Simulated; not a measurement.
# Lattice dynamics of BaAs2Pd2 (P4/mmm), part 2 of 2

Wanted: phonon frequencies of BaAs2Pd2 (P4/mmm) and what follows from them.

DFT PBEsol, scalar-relativistic, plane waves, PAW.

So far. Step 3 (Relaxing to small forces for the phonons): The largest force component left is 0.22 meV/Å and the pressure is -0.004 GPa, within the tolerances set. The cell now holds 20.99 Å³/atom. The relaxed cell has a = 4.332, c = 5.593 Å (conventional setting).

## 4. Linear response at the zone centre

The zone centre comes first: it holds the modes that light can see, as far as symmetry allows. No field response is asked, since the mesh shows no gap.

input.yaml reads:

```yaml
crystal:
  lattice:
    - [4.3316781035, 0.0, 0.0]
    - [0.0, 4.3316781035, 0.0]
    - [0.0, 0.0, 5.5931360025]
  atoms:
    - { symbol: Ba, position: [0.0, 0.0, 0.0] }
    - { symbol: As, position: [0.5, 0.5, 0.7418801764] }
    - { symbol: As, position: [0.5, 0.5, 0.2581198236] }
    - { symbol: Pd, position: [0.5, 0.0, 0.5] }
    - { symbol: Pd, position: [0.0, 0.5, 0.5] }
kpoints:
  mp_grid: { grid: [8, 8, 6] }
hamiltonian:
  xc: pbesol
scf:
  occupations: { method: methfessel_paxton, width: 0.15 }
output:
  eigenvalues: true
phonons:
  method: dfpt
```

Started as:

```sh
$ dft run input.yaml --threads 16 --pin off --max-ram 61440MiB --backend cuda --events-out ev --progress --plain --runs-dir out
```

Numbers of over 12 decimals in the logs are rounded to 6 here.

The program printed:

```text
zone centre: on kpoints.mp_grid the ground state, and the responses unless they are solved on pairs of k-points, stand on 100 of the mesh's 384 k-points, reduced under 4 symmetry operations, with k and −k counted as one. Each operation leaves every solved displacement unchanged or reverses it
[...]
GPU FFT provider: cuFFT
GPU libraries: cuBLAS 13.8.1, cuFFT 12.4.0, cuSOLVER 12.3.2
[...]
Crystal: 5 atoms, lattice volume = 104.946 Å³
Basis set: ecut = 420 eV, 2035 PW (Γ), exchange–correlation on 60×60×80 points (8 copies of the dense FFT grid, shifted against one another)
Bands: 46, of which v1, the nominal top of the filled ones, is band 38 counted from 1 (37 counted from 0)
Symmetry: 16 space group operations
k-points: 100 of 384 (irreducible under 4 space group operations, time reversal used)
[...]
GPU buffer pool allocated for 36000 grid points (all kernels)
[...]
SCF iter   1: F=—  HF=-29305.880757 eV  |F-HF|=—  |Δ(HF+E_count)|=         —  Δρ=6.99e-3  dr2=4.67e-2  ethr=1.77e-3  ⟨swp⟩=8.5  Hψ=19264  notcnv=0
[...]
SCF iter  10: F=-29305.865801 eV  HF=-29305.865801 eV  |F-HF|=1.46e-11  |Δ(HF+E_count)|=  2.91e-11  S|Δr|=    0.00e0  Δρ=7.74e-8  dr2=8.48e-12  ethr=1.00e-12  ⟨swp⟩=10.8  Hψ=28342  notcnv=0
SCF 1 converged in 10 iterations: F = -29305.865801 eV  dr2 = 8.48e-12
[...]
NSCF: frozen V_eff on 60 k-points, pencils in batches of 32, up to order 184
[...]
NSCF: frozen V_eff on 60 k-points
[...]
DFPT response loops at q = (0, 0, 0) (fractional): preconditioner auto → Kerker (q_TF=auto, 2.585 Å⁻¹) (partly filled bands, converged f_vac=0.000); β = 1.00, the filter's whole step (`scf.mixing.beta` (0.50) is not read by the response loops under this deck's `scf.mixing.preconditioner`; to damp them name `kerker` or `kerker_dos`, under which they read `scf.mixing.beta`, and type it under 1.00, their step now; both keys bind the ground state too); Anderson in place of MSR1; while a model of the screening serves, it and β = 1 on shorter waves in the place of filter and β
SCF converged after 10 iterations
[...]
Free energy (F): -29305.865801 eV
[...]
Internal energy: -29305.873214 eV  (E = F + TS)
E sigma→0 (E₀):  -29305.867654 eV
Entropy (-TS):   0.007413 eV (1.483 meV/atom)
Fermi energy:    13.528600 eV
[...]
--- Band table (eV; the first three rows and the last of 100) ---
  k-point 0: bands = [... 34 lower, 11.3522, 11.7244, 12.6423, 14.7652, 16.0624, 16.0624, 16.2609, 17.8358, ... 4 higher]
  k-point 1: bands = [... 34 lower, 11.4530, 11.7270, 12.6424, 14.5751, 15.7660, 15.7660, 16.0158, 17.1172, ... 4 higher]
  k-point 2: bands = [... 34 lower, 11.7352, 11.8153, 12.6424, 14.1798, 14.7331, 15.3674, 15.3674, 16.5674, ... 4 higher]
  k-point 99: bands = [... 34 lower, 11.5658, 11.7595, 12.4320, 13.2910, 13.2910, 14.6872, 15.5218, 18.8228, ... 4 higher]
--- Phonons (Γ-DFPT): 7 representative perturbations + reference (Σ response iterations 35) ---
  ASR residual: 3.717e-5 → 0.000e0 eV/Å²; symmetrization residual: 1.427e-10 eV/Å²
  ASR residual per site (eV/Å²): 3.26e-5 5.51e-6 5.51e-6 3.72e-5 3.72e-5
  Γ frequencies (cm⁻¹): 0.00 0.00 0.00 83.46 83.46 91.18 99.11 99.11 101.59 138.47 163.61 163.61 203.63 215.96 215.96
  non-analytic LO–TO correction: not included (Born effective charges unavailable; polar crystals: no LO–TO splitting at Γ)
```

It took 4.4 s on 1 × NVIDIA GB200 with 16 threads of Arm Neoverse V2, shared host; peak memory 2.8 GiB.

Numbers from this step:

| Property | Result |
| --- | --- |
| sum-rule residual before enforcement | 3.72e-5 eV/Å² |
| point group | 4/mmm |
| highest optical mode at the zone centre (no LO-TO term) | 216.0 cm⁻¹ |
| lowest optical zone-centre mode | 83.46 cm⁻¹ |

Patterns of degenerate modes are one choice out of their space. The modes at Γ (shares of kinetic energy by element, %):

| mode | frequency (cm⁻¹) | symmetry | Ba % | As % | Pd % |
| --- | --- | --- | --- | --- | --- |
| 1 | 0.0 | acoustic | 27 | 30 | 43 |
| 2 | 0.0 | acoustic | 27 | 30 | 43 |
| 3 | 0.0 | acoustic | 27 | 30 | 43 |
| 4 | 83.5 | Eu | 2 | 15 | 83 |
| 5 | 83.5 | Eu | 2 | 15 | 83 |
| 6 | 91.2 | A2u | 70 | 22 | 8 |
| 7 | 99.1 | Eu | 70 | 10 | 21 |
| 8 | 99.1 | Eu | 70 | 10 | 21 |
| 9 | 101.6 | B2u | 0 | 0 | 100 |
| 10 | 138.5 | A2u | 2 | 48 | 49 |
| 11 | 163.6 | Eg | 0 | 100 | 0 |
| 12 | 163.6 | Eg | 0 | 100 | 0 |
| 13 | 203.6 | A1g | 0 | 100 | 0 |
| 14 | 216.0 | Eu | 1 | 45 | 53 |
| 15 | 216.0 | Eu | 1 | 45 | 53 |

Displacements in mode 4 (83.5 cm⁻¹), the largest set to 1:
```
Ba1  0.00 -0.13  0.00
As2  0.00 -0.38  0.00
As3  0.00 -0.38  0.00
Pd4 -0.01 -0.30  0.00
Pd5  0.00  1.00  0.00
```

Displacements in mode 13 (203.6 cm⁻¹), the largest set to 1:
```
Ba1  0.00  0.00  0.00
As2  0.00  0.00 -1.00
As3  0.00  0.00  1.00
Pd4  0.00  0.00  0.00
Pd5  0.00  0.00  0.00
```

Before it was imposed, the acoustic sum rule was missed by 3.7e-5 eV/Å². Small misses are needed for a sound result but don't prove that mesh and cutoff are converged. The lowest optical mode is real, 83.5 cm⁻¹.

## 5. Response at finite wavevector

Stability and thermal properties need the whole zone. Linear response on a 2×2×2 q mesh gives force constants as far as a supercell of that size would.

Edit input.yaml of step 4 so:

```diff
@@ -21 +21,9 @@
   method: dfpt
+  qmesh: [2, 2, 2]
+  temperatures: { t_max: 1000, t_step: 50 }
+  qpath:
+    path:
+      - [[0.0, 0.0, 0.0], [0.0, 0.5, 0.0], [0.5, 0.5, 0.0], [0.0, 0.0, 0.0], [0.0, 0.0, 0.5], [0.0, 0.5, 0.5], [0.5, 0.5, 0.5], [0.0, 0.0, 0.5]]
+      - [[0.0, 0.5, 0.0], [0.0, 0.5, 0.5]]
+      - [[0.5, 0.5, 0.0], [0.5, 0.5, 0.5]]
+    npoints: 10
```

The program printed:

```text
Warning: phonons: the dynamical matrix that this run interpolates holds no multipole term above the dipole-dipole one, and a site of this crystal is no centre of inversion, so its interpolated transverse optical and acoustic branches and sound speeds can stay off near Gamma, and the density of states and the thermodynamics with them. What a run solves at a wave vector of phonons.qpoints, Gamma apart, where the deck admits one, is free of this, and under fd what a larger phonons.supercell samples
[...]
GPU FFT provider: cuFFT
GPU libraries: cuBLAS 13.8.1, cuFFT 12.4.0, cuSOLVER 12.3.2
[...]
Crystal: 5 atoms, lattice volume = 104.946 Å³
Basis set: ecut = 420 eV, 2035 PW (Γ), exchange–correlation on 60×60×80 points (8 copies of the dense FFT grid, shifted against one another)
Bands: 46, of which v1, the nominal top of the filled ones, is band 38 counted from 1 (37 counted from 0)
Symmetry: 16 space group operations
k-points: 60 of 384
[...]
GPU buffer pool allocated for 36000 grid points (all kernels)
[...]
SCF iter   1: F=—  HF=-29305.880815 eV  |F-HF|=—  |Δ(HF+E_count)|=         —  Δρ=7.01e-3  dr2=4.70e-2  ethr=1.77e-3  ⟨swp⟩=8.5  Hψ=11606  notcnv=0
[...]
SCF iter  10: F=-29305.865801 eV  HF=-29305.865801 eV  |F-HF|=7.28e-12  |Δ(HF+E_count)|=  4.37e-11  S|Δr|=    0.00e0  Δρ=7.28e-8  dr2=7.14e-12  ethr=1.00e-12  ⟨swp⟩=11.2  Hψ=17047  notcnv=0
SCF 1 converged in 10 iterations: F = -29305.865801 eV  dr2 = 7.14e-12
[...]
GPU FFT provider: cuFFT
GPU libraries: cuBLAS 13.8.1, cuFFT 12.4.0, cuSOLVER 12.3.2
[...]
GPU buffer pool allocated for 36000 grid points (all kernels)
[...]
SCF iter   9: F=-29305.865801 eV  HF=-29305.865801 eV  |F-HF|=7.28e-12  |Δ(HF+E_count)|=  1.46e-11  S|Δr|=    0.00e0  Δρ=3.95e-8  dr2=1.83e-12  ethr=1.00e-12  ⟨swp⟩=2.2  Hψ=5293  notcnv=0
SCF 2 converged in 9 iterations: F = -29305.865801 eV  dr2 = 1.83e-12
phonons: the bands overlap, so this run is a metal and interpolates without the dipole-dipole term. If the crystal is really an insulator or semiconductor, its LO-TO splitting is missing
[...]
SCF converged after 10 iterations
[...]
Free energy (F): -29305.865801 eV
[...]
Internal energy: -29305.873214 eV  (E = F + TS)
E sigma→0 (E₀):  -29305.867654 eV
Entropy (-TS):   0.007413 eV (1.483 meV/atom)
Fermi energy:    13.528600 eV
[...]
--- Band table (eV; the first three rows and the last of 60) ---
  k-point 0: bands = [... 34 lower, 11.3522, 11.7244, 12.6423, 14.7652, 16.0624, 16.0624, 16.2609, 17.8358, ... 4 higher]
  k-point 1: bands = [... 34 lower, 11.4530, 11.7270, 12.6424, 14.5751, 15.7660, 15.7660, 16.0158, 17.1172, ... 4 higher]
  k-point 2: bands = [... 34 lower, 11.7352, 11.8153, 12.6424, 14.1798, 14.7331, 15.3674, 15.3674, 16.5674, ... 4 higher]
  k-point 59: bands = [... 34 lower, 11.5658, 11.7595, 12.4320, 13.2910, 13.2910, 14.6872, 15.5218, 18.8228, ... 4 higher]
[...]
ASR residual: 3.115e-5 → 0.000e0 eV/Å²; symmetrization residual: 1.047e-10 eV/Å²
  ASR residual per site (eV/Å²): 3.11e-5 6.41e-6 6.41e-6 2.04e-5 2.04e-5
[...]
--- Phonons (arbitrary-q DFPT): 6 irreducible q on the 2×2×2 mesh ---
  q = [0.0000, 0.0000, 0.0000] (star 1, of the zone-centre solve; hermiticity 1.98e-11, symmetrization 1.91e-12): -0.00 0.00 0.00 83.46 83.46 91.18 99.11 99.11 101.59 138.47 163.61 163.61 203.63 215.96 215.96
  q = [0.0000, 0.0000, -0.5000] (star 1, 7 solved perturbations in 440 linear systems a pass and spin channel, the states on 60 of 384 k-point pairs; hermiticity 8.89e-10, symmetrization 4.53e-12): 53.54 53.54 55.67 73.42 73.42 83.16 83.16 88.57 105.32 156.68 156.68 166.24 214.49 221.31 221.31
[...]
sum rule: each row above includes the acoustic sum rule's correction from the zone centre's row sums; it moved no ω² by more than (0.25 cm⁻¹)²
  mesh force constants: q→R imaginary residual 9.07e-18; ASR residual 3.115e-5 → 0.000e0 eV/Å²; symmetrization residual 5.329e-15 eV/Å²
  interpolated dispersion: 93 rows × 15 modes
  density of states and harmonic sums: on the 14×14×12 q-mesh, interpolated from the force constants of a 2×2×2 supercell (no non-analytic term)
  largest difference from the sums on the solved wave vectors: F 8.77e-2 eV, S 1.20e-4 and C_V 3.22e-5 eV/K
  zero-point energy: 0.111917 eV/cell   skipped modes (ω ≤ 0): 3   left out of the sums: 8.50e-5 of the cell's modes: C_V's classical limit lies that fraction below 3 k_B per atom; for a crystal, a wire or a layer, F and S can be off by more, and a phonons.interpolated_qmesh denser along its periods is the remedy for the sampling
```

It took 6.9 s on 1 × NVIDIA GB200 with 16 threads; peak memory 2.7 GiB.

Numbers from this step:

- sum-rule residual before enforcement: 3.11e-5 eV/Å²
- lowest frequency on the path: 0 cm⁻¹
- highest frequency on the path or at a solved wavevector: 228.5 cm⁻¹
- mean frequency: 120.4 cm⁻¹
- Debye temperature (second moment): 245 K
- logarithmic mean frequency: 107.9 cm⁻¹
- lowest mode on the q mesh (acoustic modes at Γ apart): 45.4 cm⁻¹
- zero-point energy per atom: 22.38 meV
- heat capacity at 300 K: 24.14 J/(mol atoms K)
- vibrational entropy at 300 K: 41.78 J/(mol atoms K)

Frequencies (cm⁻¹) solved at each irreducible wavevector; negative means imaginary. Frequencies by wavevector, by row:

| q in reciprocal lattice units | star | mode 1 | mode 2 | mode 3 | mode 4 | mode 13 | mode 14 | mode 15 |
| --- | --- | --- | --- | --- | --- | --- | --- | --- |
| 0 0 0 | 1 | 0 | 0 | 0 | 83.5 | 203.6 | 216 | 216 |
| 0 0 -0.5 | 1 | 53.5 | 53.5 | 55.7 | 73.4 | 214.5 | 221.3 | 221.3 |
| 0 -0.5 0 | 2 | 57.6 | 63.5 | 68.9 | 72.2 | 174 | 207.7 | 211.4 |
| 0 -0.5 -0.5 | 2 | 50.8 | 54.7 | 55 | 65 | 176.7 | 216.8 | 217.4 |
| -0.5 -0.5 0 | 1 | 45.4 | 45.4 | 71.6 | 79.2 | 170.3 | 170.3 | 220 |
| -0.5 -0.5 -0.5 | 1 | 62.3 | 62.3 | 64 | 71.4 | 174.9 | 174.9 | 222.4 |

Interpolated from a 2×2×2 q mesh, rough between the solved points. The phonon branches at the labelled points (cm⁻¹):

| point | branch 1 | branch 2 | branch 3 | branch 4 | branch 12 | branch 13 | branch 14 | branch 15 |
| --- | --- | --- | --- | --- | --- | --- | --- | --- |
| Γ | 0 | 0 | 0 | 84 | 164 | 204 | 216 | 216 |
| halfway | 38 | 40 | 68 | 80 | 170 | 183 | 214 | 216 |
| X | 58 | 64 | 69 | 72 | 166 | 174 | 208 | 211 |
| halfway | 52 | 69 | 71 | 74 | 168 | 170 | 185 | 221 |
| M | 45 | 45 | 72 | 79 | 167 | 170 | 170 | 220 |
| halfway | 52 | 63 | 73 | 80 | 169 | 172 | 199 | 222 |
| Γ | 0 | 0 | 0 | 84 | 164 | 204 | 216 | 216 |
| halfway | 30 | 30 | 38 | 83 | 160 | 210 | 219 | 219 |
| Z | 54 | 54 | 56 | 73 | 166 | 214 | 221 | 221 |
| halfway | 35 | 52 | 63 | 78 | 170 | 194 | 219 | 223 |
| R | 51 | 55 | 55 | 65 | 166 | 177 | 217 | 217 |
| halfway | 60 | 64 | 69 | 70 | 166 | 176 | 193 | 226 |
| A | 62 | 62 | 64 | 71 | 167 | 175 | 175 | 222 |
| halfway | 48 | 62 | 70 | 77 | 168 | 185 | 204 | 228 |
| Z | 54 | 54 | 56 | 73 | 166 | 214 | 221 | 221 |
| jump to X | 58 | 64 | 69 | 72 | 166 | 174 | 208 | 211 |
| halfway | 58 | 60 | 62 | 63 | 165 | 176 | 212 | 215 |
| R | 51 | 55 | 55 | 65 | 166 | 177 | 217 | 217 |
| jump to M | 45 | 45 | 72 | 79 | 167 | 170 | 170 | 220 |
| halfway | 55 | 55 | 70 | 72 | 167 | 173 | 173 | 221 |
| A | 62 | 62 | 64 | 71 | 167 | 175 | 175 | 222 |

Tetrahedra on a 14×14×12 mesh, mean over bins of 2 cm-1. Interpolated from a 2×2×2 q mesh, rough between the solved points. Phonon density of states against wavenumber; read off at these points:

wavenumber (cm⁻¹), phonon density of states (1/cm⁻¹/cell) and a bar:
```
      1.0      0.000 
      7.0      0.000 
     13.0      0.001 
     19.0      0.003 
     25.0      0.006 #
     31.0      0.012 #
     37.0      0.033 ###
     45.0      0.034 ###
     51.0      0.063 #####
     57.0      0.097 #########
     63.0      0.130 ###########
     69.0      0.151 #############
     71.0      0.232 ####################
     75.0      0.095 ########
     81.0      0.196 #################
     87.0      0.192 #################
     89.0      0.229 ####################
     93.0      0.129 ###########
     99.0      0.068 ######
    105.0      0.071 ######
    111.0      0.039 ###
    119.0      0.034 ###
    125.0      0.033 ###
    131.0      0.067 ######
    137.0      0.041 ####
    143.0      0.029 ###
    149.0      0.053 #####
    155.0      0.033 ###
    161.0      0.105 #########
    167.0      0.343 ##############################
    173.0      0.069 ######
    179.0      0.044 ####
    185.0      0.032 ###
    193.0      0.030 ###
    199.0      0.032 ###
    205.0      0.034 ###
    211.0      0.038 ###
    217.0      0.064 ######
    223.0      0.127 ###########
    229.0      0.002
```

The partial phonon density of states has structure finer than the step of the table below, so its rows give means over 10 cm⁻¹, whole bins alone (the curve runs from -10 to 245 cm⁻¹). Peaks (cm⁻¹: height): As 166.6: 0.168, 222.7: 0.0578; Ba 89.5: 0.121; Pd 70.3: 0.136, 166.6: 0.0416, 222.7: 0.0550.

Phonopy on the run's constants, 13x13x11 mesh, Gaussian sigma 2.0 cm-1. Interpolated from a 2×2×2 q mesh, rough between the solved points. Table of partial phonon density of states by wavenumber; means over each step; values in 1/cm⁻¹/cell:

| wavenumber (cm⁻¹) | As | Ba | Pd |
| --- | --- | --- | --- |
| 0 | 4.8e-5 | 4.3e-5 | 6.5e-5 |
| 10 | 2.8e-4 | 2.6e-4 | 4.1e-4 |
| 20 | 0.00105 | 0.00101 | 0.00162 |
| 30 | 0.00352 | 0.00354 | 0.00605 |
| 40 | 0.00829 | 0.00772 | 0.0155 |
| 50 | 0.0164 | 0.00939 | 0.0345 |
| 60 | 0.0207 | 0.0242 | 0.0603 |
| 70 | 0.0145 | 0.0256 | 0.105 |
| 80 | 0.0244 | 0.0552 | 0.0812 |
| 90 | 0.0184 | 0.0929 | 0.0590 |
| 100 | 0.0117 | 0.0409 | 0.0361 |
| 110 | 0.0108 | 0.0155 | 0.0180 |
| 120 | 0.0136 | 0.00542 | 0.0160 |
| 130 | 0.0286 | 0.00307 | 0.0234 |
| 140 | 0.0261 | 0.00136 | 0.0107 |
| 150 | 0.0434 | 0.00253 | 0.00272 |
| 160 | 0.0826 | 0.00338 | 0.0126 |
| 170 | 0.110 | 0.00531 | 0.0230 |
| 180 | 0.0419 | 0.00133 | 0.00475 |
| 190 | 0.0231 | 4.8e-4 | 0.00713 |
| 200 | 0.0212 | 2.5e-4 | 0.0107 |
| 210 | 0.0227 | 2.0e-4 | 0.0181 |
| 220 | 0.0451 | 2.7e-4 | 0.0433 |
| 230 | 0.0124 | 2.8e-5 | 0.0107 |
| 240 | 1.2e-6 | 0 | 9.0e-7 |

Harmonic thermodynamic functions per atom, from the density of states. Interpolated from a 2×2×2 q mesh, rough between the solved points. Thermodynamic functions, by row:

| T (K) | F_vib (meV/atom) | S (J/mol-atom/K) | C_V (J/mol-atom/K) |
| --- | --- | --- | --- |
| 0 | 22.38 | 0 | 0 |
| 50 | 21.31 | 6.491 | 11.38 |
| 100 | 15.08 | 17.24 | 19.2 |
| 200 | -11.18 | 32.16 | 23.2 |
| 300 | -49.8 | 41.78 | 24.14 |
| 400 | -96.89 | 48.78 | 24.48 |
| 500 | -150.4 | 54.26 | 24.64 |
| 600 | -209 | 58.76 | 24.73 |
| 700 | -272 | 62.58 | 24.79 |
| 800 | -338.6 | 65.89 | 24.82 |
| 900 | -408.4 | 68.82 | 24.85 |
| 1000 | -481.1 | 71.44 | 24.87 |

Harmonic mean-square displacement, third of the trace. Interpolated from a 2×2×2 q mesh, rough between the solved points. Mean square displacements, by row:

| T (K) | Ba1 U_eq (Å²) | As2 U_eq (Å²) | As3 U_eq (Å²) | Pd4 U_eq (Å²) | Pd5 U_eq (Å²) |
| --- | --- | --- | --- | --- | --- |
| 0 | 0.00154 | 0.0018 | 0.0018 | 0.00188 | 0.00188 |
| 100 | 0.0034 | 0.00329 | 0.00329 | 0.00423 | 0.00423 |
| 300 | 0.00944 | 0.00855 | 0.00855 | 0.01174 | 0.01174 |
| 600 | 0.01873 | 0.01684 | 0.01684 | 0.02328 | 0.02328 |

Symmetry leaves 6 wavevectors to solve. The lowest mode among them, the acoustic zeros apart, lies at q = (-0.5, -0.5, 0) and is real, 45.4 cm⁻¹.

## 6. Outcome

| Property | Result |
| --- | --- |
| space group after relaxation (within 0.01 Å) | P4/mmm |
| volume per atom | 21.0 Å³ |
| electronic character | no gap on this mesh |
| highest optical mode at the zone centre (no LO-TO term) | 216 cm⁻¹ |
| lowest optical zone-centre mode | 83.5 cm⁻¹ |
| lowest mode on the q mesh (acoustic modes at Γ apart) | 45.4 cm⁻¹ |
| highest frequency on the path or at a solved wavevector | 228 cm⁻¹ |
| zero-point energy per atom | 22.4 meV |
| heat capacity at 300 K | 24.1 J/(mol atoms K) |
| vibrational entropy at 300 K | 41.8 J/(mol atoms K) |
| Debye temperature (second moment) | 245 K |
| imaginary modes on the 2×2×2 q mesh | none |

**Reading.** The structure is a minimum as far as tested: no mode is imaginary at the 6 irreducible wavevectors of the 2×2×2 mesh, and the softest away from the acoustic zeros lies at 45 cm⁻¹. The optical modes at Γ span 83 to 216 cm⁻¹. The q mesh stands for a supercell only 8.7 Å across, so branches between the solved wavevectors are rough. With no gap, or one that is small against the smearing, the frequencies hang on the k mesh and the smearing, most of all near Kohn anomalies. Spin-orbit coupling is left out, which can matter for the heavy elements here. These are harmonic frequencies at zero temperature: anharmonic shifts, linewidths and thermal expansion are left out.

[Logs are printed without paths, hosts, clocks, repeated set-up lines and the standing remarks that a program may print on its own settings, such as how far it seeks lower states.]

[Hosts, paths, dates, database ids (printed as entryN), source tags and the programs' standing remarks are cut or masked in the printed files.]
